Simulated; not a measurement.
# Angle-resolved view of the (111) face of rock-salt YN (12-atom slab), part 2 of 4

Aim: the bands that angle-resolved photoemission would see on the (111) face of rock-salt YN (12-atom slab), and the vacuum level.

DFT, LDA, plane-wave PAW, default files, scalar-relativistic.

So far, gap on the k-mesh (eV): step 2 (the crystal that the slab is cut from) 0.0868.

### 3. Relaxation

System of this step: YN. The cell holds 12 atoms: 6 Y and 6 N. Its edges and angles: a = 3.449 Å, b = 3.449 Å, c = 29.487 Å, α = 90.0°, β = 90.0°, γ = 60.0°. It derives from YN. How the cell was made: stoichiometric; faces unlike. Regions: L1, 1 atom (1 Y); L2, 1 atom (1 N); L3, 1 atom (1 Y); mid, 2 atoms (1 N and 1 Y); rest, 7 atoms (4 N and 3 Y). Vacuum lies along c.

Levels and vacuum steps follow bond lengths, so the atoms are relaxed first. 5 atoms are held to stand for the bulk. A dipole correction cancels the field between unlike faces.

input.yaml

```yaml
crystal:
  lattice:
    - [3.4485597718, 0.0, 0.0]
    - [1.7242798859, 2.9865403689, 0.0]
    - [0.0, 0.0, 29.4865549456]
  atoms:
    - { symbol: "Y", position: [0.0, 1.0, 0.762603668] }
    - { symbol: "N", position: [0.666666667, 0.666666667, 0.714857546] }
    - { symbol: "Y", position: [0.333333333, 0.333333333, 0.667111425] }
    - { symbol: "N", position: [0.0, 0.0, 0.619365303] }
    - { symbol: "Y", position: [0.666666667, 0.666666667, 0.571619182] }
    - { symbol: "N", position: [0.333333333, 0.333333333, 0.523873061] }
    - { symbol: "Y", position: [0.0, 1.0, 0.476126939] }
    - { symbol: "N", position: [0.666666667, 0.666666667, 0.428380818] }
    - { symbol: "Y", position: [0.333333333, 0.333333333, 0.380634697] }
    - { symbol: "N", position: [0.0, 0.0, 0.332888575] }
    - { symbol: "Y", position: [0.666666667, 0.666666667, 0.285142454] }
    - { symbol: "N", position: [0.333333333, 0.333333333, 0.237396332] }
kpoints:
  mp_grid: { grid: [6, 6, 1] }
scf:
  occupations: { method: fermi_dirac, width: 0.02 }
  n_extra_bands: 11
hamiltonian:
  xc: lda
  pseudopotentials: { kind: paw }
output:
  forces: true
  write_potential: true
  volumetric_format: []
efield:
  axis: 3
  dipole_correction: true
relax:
  f_tol: 0.03
  max_steps: 45
  constraints: [{ sites: [7, 8, 9, 10, 11] }]
```

On the command line:

```console
> dft run input.yaml --threads 2 --pin off --max-ram 6144MiB --backend cpu --events-out ev --progress --plain --runs-dir out
```

Numbers of over 12 decimals in the logs are rounded to 6 here.

The program printed:

```text
[...]
Crystal: 12 atoms, lattice volume = 303.690 Å³
Basis set: ecut = 420 eV, 5895 PW (Γ)
Bands: 59, of which v1, the nominal top of the filled ones, is band 48 counted from 1 (47 counted from 0)
Symmetry: 6 space group operations
[...]
k-points: 7 of 36 (time reversal used)
[...]
SCF iter   1: F=—  HF=-24732.379922 eV  |F-HF|=—  |Δ(HF+E_count)|=         —  Δρ=1.20e-2  dr2=1.62e0  ethr=1.77e-3  p=0.238 e·Å  D=1.42e-1 V/Å  ΔV_dip=-4.18 eV  dr2_dipole=2.43e-1  V_vac-E_F(+/−)=3.95/8.14 eV  ⟨swp⟩=10.9  Hψ=2111  notcnv=0  defer=5
efield: sawtooth ramp at fractional position 0.9500 (placed from the atoms, in the widest stretch of the axis that holds none; the zero of the levels goes with the place), width 0.1000; the density the first Hamiltonian is built on has a dipole p = 0.238 e·Å; the dipole correction subtracts the counter field D = 1.42e-1 V/Å, which shifts the + side's vacuum level by -4.18 eV against the − side's; the planar-averaged density in the ramp window peaks in size at 3.1e-4 e/Å³
[...]
SCF iter   2: F=—  HF=-24732.326635 eV  |F-HF|=—  |Δ(HF+E_count)|=   5.33e-2  Δρ=8.95e-3  dr2=6.42e-1  ethr=1.69e-3  p=0.233 e·Å  D=1.39e-1 V/Å  ΔV_dip=-4.09 eV  dr2_dipole=1.71e-1  V_vac-E_F(+/−)=4.18/8.27 eV  ⟨swp⟩=2.0  Hψ=682  notcnv=0  defer=16
[...]
SCF iter  12: F=-24732.258157 eV  HF=-24732.258168 eV  |F-HF|=1.08e-5  |Δ(HF+E_count)|=   9.82e-7  Δρ=2.33e-5  dr2=6.60e-6  ethr=2.34e-8  p=0.241 e·Å  D=1.44e-1 V/Å  ΔV_dip=-4.23 eV  dr2_dipole=6.27e-6  V_vac-E_F(+/−)=4.19/8.43 eV  ⟨swp⟩=13.1  Hψ=3975  notcnv=0
WARN: efield: at this solve's end the planar-averaged density reaches 1.11e-4 e/Å³ inside the ramp window [0.9161, 0.0839] (bound 1e-5 e/Å³); the window's nearer edge stands 4.53 Å from this solve's nearest atom along the axis. Its work functions, free energy, forces, stress, dipole, levels and responses can be off, and this figure does not tell by how much. The cell may have no vacuum along `efield.axis`. A short vacuum, a low `basis.ecutwfc` or `basis.ecutrho_ratio` and negative occupations (`scf.occupations.method`) can put density there. See the manual's quickstart, § The vacuum guard
SCF 1 converged in 12 iterations: F = -24732.258157 eV  dr2 = 6.60e-6
  Residual-converged pass: ⟨swp⟩=1.0  Hψ=441  notcnv=0  max |occ|·‖R‖ = 7.0e-9 eV (tolerance 1.0e-8 eV)  dr2=6.60e-6  dr2_onsite=3.95e-8  max |Δocc| = 2.2e-10
[...]
relax step   1: F+E_penalty+E_count = -24732.25815705 eV  Δ(F+E_penalty+E_count) = +0.000e0 eV  max|allowed force component| = 1.051e0 eV/Å  Δτ_max = 0.0000 Å  (12 SCF iters, dr2 threshold 2.25e-5 eV, accepted)
[...]
SCF iter   1: F=—  HF=-24732.446813 eV  |F-HF|=—  |Δ(HF+E_count)|=         —  Δρ=1.24e-2  dr2=1.07e1  ethr=3.10e-3  p=0.241 e·Å  D=1.44e-1 V/Å  ΔV_dip=-4.23 eV  dr2_dipole=1.27e1  V_vac-E_F(+/−)=4.16/8.39 eV  ⟨swp⟩=4.6  Hψ=978  notcnv=0  defer=12
efield: sawtooth ramp at fractional position 0.9500 (handed on by an earlier solve), width 0.1000; the density the first Hamiltonian is built on has a dipole p = 0.241 e·Å; the dipole correction subtracts the counter field D = 1.44e-1 V/Å, which shifts the + side's vacuum level by -4.23 eV against the − side's; the planar-averaged density in the ramp window peaks in size at 6.3e-5 e/Å³
[...]
SCF iter   2: F=—  HF=-24732.401550 eV  |F-HF|=—  |Δ(HF+E_count)|=   4.53e-2  Δρ=3.76e-3  dr2=6.66e-1  ethr=3.10e-3  p=0.239 e·Å  D=1.43e-1 V/Å  ΔV_dip=-4.21 eV  dr2_dipole=5.93e-1  V_vac-E_F(+/−)=4.23/8.44 eV  ⟨swp⟩=1.1  Hψ=477  notcnv=0  defer=12
[...]
SCF iter  10: F=-24732.397944 eV  HF=-24732.397974 eV  |F-HF|=3.06e-5  |Δ(HF+E_count)|=   6.70e-6  Δρ=2.63e-5  dr2=1.82e-5  ethr=7.19e-8  p=0.229 e·Å  D=1.37e-1 V/Å  ΔV_dip=-4.03 eV  dr2_dipole=1.50e-5  V_vac-E_F(+/−)=4.40/8.43 eV  ⟨swp⟩=12.3  Hψ=4024  notcnv=0
[...]
SCF 2 converged in 10 iterations: F = -24732.397944 eV  dr2 = 1.82e-5
relax step   2: F+E_penalty+E_count = -24732.39794387 eV  Δ(F+E_penalty+E_count) = -1.398e-1 eV  max|allowed force component| = 6.801e-1 eV/Å  Δτ_max = 0.1946 Å  (10 SCF iters, dr2 threshold 6.90e-5 eV, accepted)
SCF iter   1: F=—  HF=-24732.613610 eV  |F-HF|=—  |Δ(HF+E_count)|=         —  Δρ=1.77e-2  dr2=2.55e1  ethr=3.10e-3  p=0.229 e·Å  D=1.37e-1 V/Å  ΔV_dip=-4.03 eV  dr2_dipole=2.97e1  V_vac-E_F(+/−)=4.34/8.37 eV  ⟨swp⟩=4.6  Hψ=956  notcnv=0  defer=16
[...]
SCF iter  12: F=-24732.443930 eV  HF=-24732.443935 eV  |F-HF|=4.60e-6  |Δ(HF+E_count)|=   1.18e-7  Δρ=1.53e-5  dr2=2.79e-6  ethr=3.01e-8  p=0.227 e·Å  D=1.35e-1 V/Å  ΔV_dip=-3.99 eV  dr2_dipole=2.21e-6  V_vac-E_F(+/−)=4.43/8.42 eV  ⟨swp⟩=13.0  Hψ=3509  notcnv=0
[...]
SCF 3 converged in 12 iterations: F = -24732.443930 eV  dr2 = 2.79e-6
[...]
relax step   3: F+E_penalty+E_count = -24732.44393036 eV  Δ(F+E_penalty+E_count) = -4.599e-2 eV  max|allowed force component| = 3.627e-1 eV/Å  Δτ_max = 0.1946 Å  (12 SCF iters, dr2 threshold 2.89e-5 eV, accepted)
[...]
relax step   4: F+E_penalty+E_count = -24732.45617216 eV  Δ(F+E_penalty+E_count) = -1.224e-2 eV  max|allowed force component| = 6.299e-2 eV/Å  Δτ_max = 0.0438 Å  (9 SCF iters, dr2 threshold 3.74e-5 eV, accepted)
SCF iter   1: F=—  HF=-24732.459215 eV  |F-HF|=—  |Δ(HF+E_count)|=         —  Δρ=1.97e-3  dr2=2.82e-1  ethr=5.60e-4  p=0.226 e·Å  D=1.35e-1 V/Å  ΔV_dip=-3.97 eV  dr2_dipole=3.32e-1  V_vac-E_F(+/−)=4.46/8.43 eV  ⟨swp⟩=2.7  Hψ=627  notcnv=0  defer=18
[...]
SCF iter  12: F=-24732.457016 eV  HF=-24732.457016 eV  |F-HF|=1.24e-7  |Δ(HF+E_count)|=   2.11e-8  Δρ=2.24e-6  dr2=7.37e-8  ethr=1.04e-10  p=0.226 e·Å  D=1.35e-1 V/Å  ΔV_dip=-3.97 eV  dr2_dipole=6.17e-8  V_vac-E_F(+/−)=4.45/8.42 eV  ⟨swp⟩=8.9  Hψ=2894  notcnv=0
[...]
SCF 5 converged in 12 iterations: F = -24732.457016 eV  dr2 = 7.37e-8
relax step   5: F+E_penalty+E_count = -24732.45701612 eV  Δ(F+E_penalty+E_count) = -8.440e-4 eV  max|allowed force component| = 1.057e-2 eV/Å  Δτ_max = 0.0194 Å  (12 SCF iters, accepted)
NSCF: frozen V_eff on 7 k-points
the band table was solved once a step of the walk had ended and its energy, with any forces and stress, was formed, with the checks that follow a solve (2533 applications of the Hamiltonian). They found nothing against the state; the energy, forces and stress were not computed again (output.eigenvalues in the input reference)
WARN: The output density's exchange-correlation potential varies sharply where the density is thin. Do not read a vacuum level from v_tot or v_xc, or from such a field of the output density. On a cell that repeats whose density bears no net charge and no dipole along the vacuum's axis use v_es (v_loc + v_h of the components); under efield.dipole_correction with no amplitude use v_es + v_field, which holds any externa [...]
SCF converged after 12 iterations
Free energy (F): -24732.457016 eV
[...]
Internal energy: -24732.432247 eV  (E = F + TS)
E sigma→0 (E₀):  -24732.444632 eV
Entropy (-TS):   -0.024769 eV (-2.064 meV/atom)
Fermi energy:    4.458189 eV
Dipole field:    D = 0.134470 V/Å  (p = 0.225681 e·Å, saw-weighted, corrected)
Work function:   Φ+ = 4.4542 eV   Φ− = 8.4201 eV
Levels:          The Fermi level and band energies are counted from a zero that moves with the ramp; work functions are not
Vacuum region:   at the solve's end the planar-averaged density reaches 5.83e-5 e/Å³ inside the ramp window [0.9161, 0.0839] (bound 1e-5 e/Å³)
[...]
--- Forces (eV/Å), atoms counted from 1 ---
  atom   1  Y     -0.00000000     0.00000000     0.00724816
  atom   2  N     -0.00000000    -0.00000000    -0.00850316
  atom   3  Y      0.00000000     0.00000000    -0.00181877
  atom   4  N     -0.00000000    -0.00000000     0.00854706
  atom   5  Y      0.00000000     0.00000000     0.00848257
  atom   6  N     -0.00000000    -0.00000000    -0.01057265
  atom   7  Y     -0.00000000     0.00000000    -0.00271574
  atom   8  N      0.00000000    -0.00000000    -0.05893243
  atom   9  Y      0.00000000     0.00000000    -0.54483716
  atom  10  N      0.00000000     0.00000000     0.42920575
  atom  11  Y      0.00000000     0.00000000    -2.10014685
  atom  12  N      0.00000000     0.00000000     2.27418100
  max |Σ_I F_I| component: 1.38e-4 eV/Å
--- Band table (eV; the first three rows and the last of 7) ---
  k-point 0: bands = [... 44 lower, 3.3451, 3.6489, 4.2429, 4.6732, 4.6732, 6.4002, 6.4002, 6.4211, ... 7 higher]
  k-point 1: bands = [... 44 lower, 3.1607, 3.8024, 3.9701, 4.5333, 4.5392, 5.3048, 5.9489, 6.4077, ... 7 higher]
  k-point 2: bands = [... 44 lower, 3.1033, 3.4993, 4.1680, 4.3716, 4.4676, 4.5502, 5.2320, 6.0173, ... 7 higher]
  k-point 6: bands = [... 44 lower, 2.4438, 3.1965, 4.1468, 4.2698, 4.6072, 5.3153, 6.4066, 7.2709, ... 7 higher]
--- Relaxed structure (5 steps of the walk, 5 accepted, 0 SCFs on fresh bases) ---
  F+E_penalty+E_count = -24732.45701612 eV   max|allowed force component| = 1.057e-2 eV/Å
  atoms:
    - { symbol: Y, position: [0.0, 1.000000, 0.751626] }
    - { symbol: N, position: [0.666667, 0.666667, 0.712798] }
    - { symbol: Y, position: [0.333333, 0.333333, 0.659676] }
    - { symbol: N, position: [0, 0, 0.616714] }
    - { symbol: Y, position: [0.666667, 0.666667, 0.567179] }
    - { symbol: N, position: [0.333333, 0.333333, 0.522398] }
    - { symbol: Y, position: [0.0, 1.000000, 0.474072] }
    - { symbol: N, position: [0.666667, 0.666667, 0.428381] }
    - { symbol: Y, position: [0.333333, 0.333333, 0.380635] }
    - { symbol: N, position: [0.0, 0.0, 0.332888575] }
    - { symbol: Y, position: [0.666667, 0.666667, 0.285142454] }
    - { symbol: N, position: [0.333333, 0.333333, 0.237396] }
```

Run time: 35 s. Hardware: 2 threads of Arm Neoverse V1, shared host; peak memory 0.57 GiB.

The steps of the relaxation:

| step | energy less that of the first step (eV) | largest force component (eV/Å) |
| --- | --- | --- |
| 1 | 0.0000 | 1.0508 |
| 2 | -0.1398 | 0.6801 |
| 3 | -0.1858 | 0.3627 |
| 4 | -0.1980 | 0.0630 |
| 5 | -0.1989 | 0.0106 |

The run keeps the 6 symmetry operations that it works with, so distortions that break them were not tested.

The atoms that moved most (Å):

| atom | dx | dy | dz | length |
| --- | --- | --- | --- | --- |
| Y1 | 0.000 | 0.000 | -0.324 | 0.324 |
| Y3 | 0.000 | 0.000 | -0.219 | 0.219 |
| Y5 | 0.000 | 0.000 | -0.131 | 0.131 |
| N4 | 0.000 | 0.000 | -0.078 | 0.078 |
| N2 | 0.000 | 0.000 | -0.061 | 0.061 |
| Y7 | 0.000 | 0.000 | -0.061 | 0.061 |
| N6 | 0.000 | 0.000 | -0.043 | 0.043 |

Final coordinates:

```xyz
12
Lattice="3.4486 0.0000 0.0000 1.7243 2.9865 0.0000 0.0000 0.0000 29.4866" Properties=species:S:1:pos:R:3
Y     1.7243    2.9865   22.1629
N     3.4486    1.9910   21.0180
Y     1.7243    0.9955   19.4516
N     0.0000    0.0000   18.1848
Y     3.4486    1.9910   16.7241
N     1.7243    0.9955   15.4037
Y     1.7243    2.9865   13.9787
N     3.4486    1.9910   12.6315
Y     1.7243    0.9955   11.2236
N     0.0000    0.0000    9.8157
Y     3.4486    1.9910    8.4079
N     1.7243    0.9955    7.0000
```

Numbers from this step:

| Quantity | Value |
| --- | --- |
| free energy | -24732.4570 eV |
| energy at zero smearing | -24732.4446 eV |
| smearing term TS | 0.02477 eV |
| Fermi energy | 4.458 eV |
| symmetry operations | 6 |
| work function, upper face | 4.450 eV |
| work function, lower face | 8.424 eV |

The relaxation ends 17 meV an atom lower, with a largest force component of 0.011 eV/Å on the free atoms.

### 4. Layer-resolved bands, DOS and potential

The main run: bands along the zone's path, each state's share in the top and middle regions, the DOS and the planar potential.

input.yaml

```yaml
crystal:
  lattice:
    - [3.4485597718, 0.0, 0.0]
    - [1.7242798859, 2.9865403689, 0.0]
    - [0.0, 0.0, 29.4865549456]
  atoms:
    - { symbol: "Y", position: [0.0, 1.0, 0.7516256472] }
    - { symbol: "N", position: [0.6666666667, 0.6666666667, 0.7127979513] }
    - { symbol: "Y", position: [0.3333333333, 0.3333333333, 0.6596755691] }
    - { symbol: "N", position: [0.0, 0.0, 0.616713933] }
    - { symbol: "Y", position: [0.6666666667, 0.6666666667, 0.5671785192] }
    - { symbol: "N", position: [0.3333333333, 0.3333333333, 0.5223982426] }
    - { symbol: "Y", position: [0.0, 1.0, 0.4740718055] }
    - { symbol: "N", position: [0.6666666667, 0.6666666667, 0.428380818] }
    - { symbol: "Y", position: [0.3333333333, 0.3333333333, 0.380634697] }
    - { symbol: "N", position: [0.0, 0.0, 0.332888575] }
    - { symbol: "Y", position: [0.6666666667, 0.6666666667, 0.285142454] }
    - { symbol: "N", position: [0.3333333333, 0.3333333333, 0.237396332] }
kpoints:
  mp_grid: { grid: [12, 12, 1] }
scf:
  occupations: { method: fermi_dirac, width: 0.02 }
  n_extra_bands: 11
hamiltonian:
  xc: lda
  pseudopotentials: { kind: paw }
output:
  forces: true
  write_potential: true
  volumetric_format: []
  efg: { contact_densities: true }
  dos:
    projected: true
    de: 0.05
    e_range: [-30, 12]
    method: { smearing: { sigma: 0.12, scheme: gaussian } }
  eigenstates:
    kpoints:
      - [-0.33333333, 0.33333333, 0.0]
      - [-0.375, 0.3125, 0.0]
      - [-0.41666667, 0.29166667, 0.0]
      - [-0.45833333, 0.27083333, 0.0]
      - [0.5, 0.25, 0.0]
      - [0.45833333, 0.22916667, 0.0]
      # [... 30 more points ...]
      - [-0.375, 0.25, 0.0]
      - [-0.35416667, 0.29166667, 0.0]
    e_range: [-8.0, 6.0]
    unfold:
      supercell_matrix: [[1, 0, 0], [0, 1, 0], [0, 0, 1]]
      layers:
        axis: 3
        edges: [0.101741, 0.309016, 0.429121, 0.559901, 0.686235, 0.88728]
efield:
  axis: 3
  dipole_correction: true
```

The program printed:

```text
[...]
Crystal: 12 atoms, lattice volume = 303.690 Å³
Basis set: ecut = 420 eV, 5895 PW (Γ)
Bands: 59, of which v1, the nominal top of the filled ones, is band 48 counted from 1 (47 counted from 0)
Symmetry: 6 space group operations
[...]
k-points: 19 of 144 (time reversal used)
[...]
SCF iter   1: F=—  HF=-24732.674262 eV  |F-HF|=—  |Δ(HF+E_count)|=         —  Δρ=1.99e-2  dr2=2.42e1  ethr=1.77e-3  p=0.207 e·Å  D=1.23e-1 V/Å  ΔV_dip=-3.63 eV  dr2_dipole=2.64e1  V_vac-E_F(+/−)=4.45/8.09 eV  ⟨swp⟩=9.3  Hψ=5322  notcnv=0  defer=13
[...]
SCF iter  14: F=-24732.473741 eV  HF=-24732.473741 eV  |F-HF|=1.55e-8  |Δ(HF+E_count)|=   8.14e-8  Δρ=1.53e-6  dr2=1.46e-8  ethr=1.04e-10  p=0.227 e·Å  D=1.35e-1 V/Å  ΔV_dip=-3.98 eV  dr2_dipole=1.06e-8  V_vac-E_F(+/−)=4.44/8.43 eV  ⟨swp⟩=27.9  Hψ=9432  notcnv=0
[...]
SCF 1 converged in 14 iterations: F = -24732.473741 eV  dr2 = 1.46e-8
[...]
efield: sawtooth ramp at fractional position 0.9445 (kept from the solve that this one continues, or follows in the run), width 0.1000; the density the first Hamiltonian is built on has a dipole p = 0.227 e·Å; the dipole correction subtracts the counter field D = 1.35e-1 V/Å, which shifts the + side's vacuum level by -3.98 eV against the − side's; the planar-averaged density in the ramp window peaks in size at 8.3e-5 e/Å³
[...]
SCF converged after 14 iterations
Free energy (F): -24732.473741 eV
[...]
Internal energy: -24732.454455 eV  (E = F + TS)
E sigma→0 (E₀):  -24732.464098 eV
Entropy (-TS):   -0.019286 eV (-1.607 meV/atom)
Fermi energy:    4.431457 eV
Dipole field:    D = 0.135164 V/Å  (p = 0.226844 e·Å, saw-weighted, corrected)
Work function:   Φ+ = 4.4406 eV (in doubt: plateau slope 1.3e-2 eV/Å)   Φ− = 8.4281 eV
[...]
--- Forces (eV/Å), atoms counted from 1 ---
  atom   1  Y     -0.00000000     0.00000000    -0.03421753
  atom   2  N      0.00000000    -0.00000000     0.03722786
  atom   3  Y      0.00000000     0.00000000     0.01437924
  atom   4  N      0.00000000    -0.00000000    -0.02643119
  atom   5  Y      0.00000000     0.00000000     0.03903460
  atom   6  N      0.00000000    -0.00000000    -0.04217916
  atom   7  Y     -0.00000000     0.00000000     0.01974806
  atom   8  N      0.00000000    -0.00000000    -0.05879062
  atom   9  Y     -0.00000000     0.00000000    -0.57051853
  atom  10  N      0.00000000     0.00000000     0.49857814
  atom  11  Y     -0.00000000     0.00000000    -2.18326437
  atom  12  N      0.00000000     0.00000000     2.30641424
  max |Σ_I F_I| component: 1.93e-5 eV/Å
[...]
atom   1  Y  V_zz =    +2.118803   η = 0.0000   by run symmetry: allowed
            electrostatic potential = -5709.635393 V   contact ρ = 441937.129655 e/Å³
  atom   2  N  V_zz =    +0.038043   η = 0.0000   by run symmetry: allowed
            electrostatic potential = -510.740123 V   contact ρ = 1392.347124 e/Å³
  atom   3  Y  V_zz =    +1.284005   η = 0.0000   by run symmetry: allowed
            electrostatic potential = -5710.879401 V   contact ρ = 441925.123165 e/Å³
  atom   4  N  V_zz =    +0.308722   η = 0.0000   by run symmetry: allowed
            electrostatic potential = -511.578511 V   contact ρ = 1391.958163 e/Å³
  atom   5  Y  V_zz =    +0.870149   η = 0.0000   by run symmetry: allowed
            electrostatic potential = -5711.331815 V   contact ρ = 441925.405872 e/Å³
  atom   6  N  V_zz =    +0.096268   η = 0.0000   by run symmetry: allowed
            electrostatic potential = -511.929180 V   contact ρ = 1391.919641 e/Å³
  atom   7  Y  V_zz =    +0.705691   η = 0.0000   by run symmetry: allowed
            electrostatic potential = -5711.501039 V   contact ρ = 441925.623927 e/Å³
  atom   8  N  V_zz =    +0.029708   η = 0.0000   by run symmetry: allowed
            electrostatic potential = -512.025889 V   contact ρ = 1391.939643 e/Å³
  atom   9  Y  V_zz =    +0.333508   η = 0.0000   by run symmetry: allowed
            electrostatic potential = -5711.509385 V   contact ρ = 441925.581897 e/Å³
  atom  10  N  V_zz =    +0.295614   η = 0.0000   by run symmetry: allowed
            electrostatic potential = -512.063984 V   contact ρ = 1392.270035 e/Å³
  atom  11  Y  V_zz =    +0.701908   η = 0.0000   by run symmetry: allowed
            electrostatic potential = -5711.883805 V   contact ρ = 441925.799576 e/Å³
  atom  12  N  V_zz =    -2.239221   η = 0.0000   by run symmetry: allowed
            electrostatic potential = -511.981535 V   contact ρ = 1397.799660 e/Å³
--- Band table (eV; the first three rows and the last of 19) ---
  k-point 0: bands = [... 44 lower, 3.3360, 3.6002, 4.2266, 4.6563, 4.6563, 6.3738, 6.3738, 6.3804, ... 7 higher]
  k-point 1: bands = [... 44 lower, 3.2765, 3.7191, 4.0929, 4.6061, 4.6091, 5.8824, 6.4076, 6.4337, ... 7 higher]
  k-point 2: bands = [... 44 lower, 3.1521, 3.7850, 3.9177, 4.5156, 4.5214, 5.2769, 5.9274, 6.3885, ... 7 higher]
  k-point 18: bands = [... 44 lower, 2.4392, 3.1780, 4.1279, 4.2487, 4.5534, 5.2653, 6.3778, 7.2581, ... 7 higher]
```

The job ended after 77 s (2 threads; peak memory 0.87 GiB; 2.5 min of CPU time).

This step gave:

* free energy: -24732.4737 eV
* energy at zero smearing: -24732.4641 eV
* smearing term TS: 0.01929 eV
* Fermi energy: 4.431 eV
* zero of energy: Fermi level
* share of occupied states in no projected shell: 0.0035 of the occupied states in the window
* DOS at the Fermi level: 12.71 states/eV/cell
* work function, upper face: 4.443 eV
* work function, lower face: 8.426 eV

A(k,E), total over k along the path and E. Zero: Fermi level.

Ten even steps from '0' (0.0 eV⁻¹) to '9' (8.4 eV⁻¹), each cell a mean:
```
533323334455455533432110111135
133222233345654333200112111111
112233333445655431122111122221
001221112222122222222222211210
110001111210000111210000011011
111221121101111012112334322211
334445644444444344565544444433
222221123432123432222222322222
111112222134553222222233222111
111112235554444554443333322111
777788876554444555555556667777
999987777566666667777777778999
555444434444444544455555555555
665555654444444444555555555566
333333333332223343333221122333
222222232111111112211112111222
000000000121112210011112221000
000000000000000000000000000000
000000000000000000000000000000
000000000000000000000000000000
000000000000000000000000000000
000000000000000000000000000000
```
Columns: k along the path (Å⁻¹) from 0 to 2.87; rows upwards: E (eV) from -7.7 to 3.24.

[end of part 2 of 4]

[Logs are printed without paths, hosts, clocks, repeated set-up lines and the standing remarks that a program may print on its own settings, such as how far it seeks lower states.]

[Hosts, paths, dates, database ids (printed as entryN), source tags and the programs' standing remarks are cut or masked in the printed files.]

[Maps of the electrostatic potential energy from the program leave out the sawtooth potential of an applied field or a dipole correction, so their vacuum need not be flat; work functions include it.]
